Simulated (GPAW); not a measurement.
Consider Na2S (Fm-3m).

```xyz
3
Lattice="0.0000 3.2735 3.2735 3.2735 0.0000 3.2735 3.2735 3.2735 0.0000" Properties=species:S:1:pos:R:3 pbc="T T T"
S     0.0000    0.0000    0.0000
Na    4.9102    4.9102    4.9102
Na    1.6367    1.6367    1.6367
```

Absorber: atom 2, with 4 S at 2.83 Å (tetrahedral, site symmetry -43m). Method: GPAW, PBE, full core hole (charged cell), 12-atom cell with 6.5 Å between holes, 4×4×4 k points, dipole transitions, Gaussian full width 0.9 eV up to 4 eV, rising linearly to 3.5 eV at 25 eV.

The database entry behind the starting cell differs from later determinations by our own check (about 0.15 % long), so it need not match the best structure at ambient conditions.

Question: Where do the maxima of the Na K edge fall?

Main maxima up to 24 eV above the zero (height): 2.6 eV (1.63), 4.8 eV (2.60), 6.7 eV (1.00), 13.3 eV (1.14) and 19.0 eV (0.90). A K edge sees empty p states on the absorber. The total-energy difference plus the lowest empty eigenvalue puts the zero at 1082.01 eV. One term is added: -12.02 eV, since the hole is spin-paired here and a spin-polarised one costs that much less in the free atom (computed apart). The photon energy is then 1069.99 eV. The tabulated edge of the element is 1070.8 eV. The functional and the charged cell's background leave an error of a few eV in such absolute values.

The Na K spectrum (energy from the lowest empty level; intensity scaled to a mean of 1 over the first 20 eV):

```csv
E (eV),intensity
-2.0,0.00
-1.5,0.00
-1.0,0.00
-0.5,0.00
0.0,0.00
0.5,0.02
1.0,0.09
1.5,0.38
2.0,1.09
2.5,1.61
3.0,1.36
3.5,0.89
4.0,1.54
4.5,2.45
5.0,2.45
5.5,1.50
6.0,0.93
6.5,0.98
7.0,0.97
7.5,0.87
8.0,0.82
8.5,0.85
9.0,0.86
9.5,0.85
10.0,0.87
10.5,0.87
11.0,0.84
11.5,0.85
12.0,0.94
12.5,1.06
13.0,1.13
13.5,1.14
14.0,1.12
14.5,1.09
15.0,1.04
15.5,0.97
16.0,0.90
16.5,0.85
17.0,0.85
17.5,0.86
18.0,0.88
18.5,0.90
19.0,0.90
19.5,0.89
20.0,0.86
20.5,0.80
21.0,0.74
21.5,0.68
22.0,0.64
22.5,0.61
23.0,0.60
23.5,0.59
24.0,0.58
24.5,0.56
25.0,0.54
25.5,0.50
26.0,0.45
26.5,0.40
27.0,0.36
27.5,0.34
28.0,0.33
28.5,0.34
29.0,0.37
29.5,0.40
30.0,0.43
30.5,0.45
31.0,0.47
31.5,0.48
32.0,0.48
```

The mesh is coarse (0.24 Å⁻¹ between points), so small maxima may be mesh ripples. Lifetime broadening is put in by hand, and intensities beyond about 20 eV depend on it and on the partial waves; weight that the partial waves miss at high energy is lost. The structure is a published determination, not relaxed.

Run times and hardware (GPAW, PBE, Na2S, cutoff 500 eV), all on 4 MPI ranks of Arm Neoverse V2, shared host:

| run | atoms | k-mesh | spectrum's k-mesh | empty bands | core hole | wall time |
| --- | --- | --- | --- | --- | --- | --- |
| SCF | 3 | 7×7×7 | – | – | – | 4.2 s |
| core-level spectrum | 12 | 3×3×3 | 4×4×4 | 169 | FCH | 2.6 min |

[Banner, clock and machine lines of the logs are left out without a mark of their own.]

[Logs are printed without paths, hosts, clocks, repeated set-up lines and the standing remarks that a program may print on its own settings, such as how far it seeks lower states.]

[Hosts, paths, dates, database ids (printed as entryN), source tags and the programs' standing remarks are cut or masked in the printed files.]

[Lists of maxima count a maximum above −3 eV only where it reaches 4 % of the highest in the window and stands out from its surroundings by 2 % of it (1.5 % where it reaches 55 %); shoulders and weaker maxima are passed over, and of the rest the first, up to two pre-edge ones and the few strongest are named.]
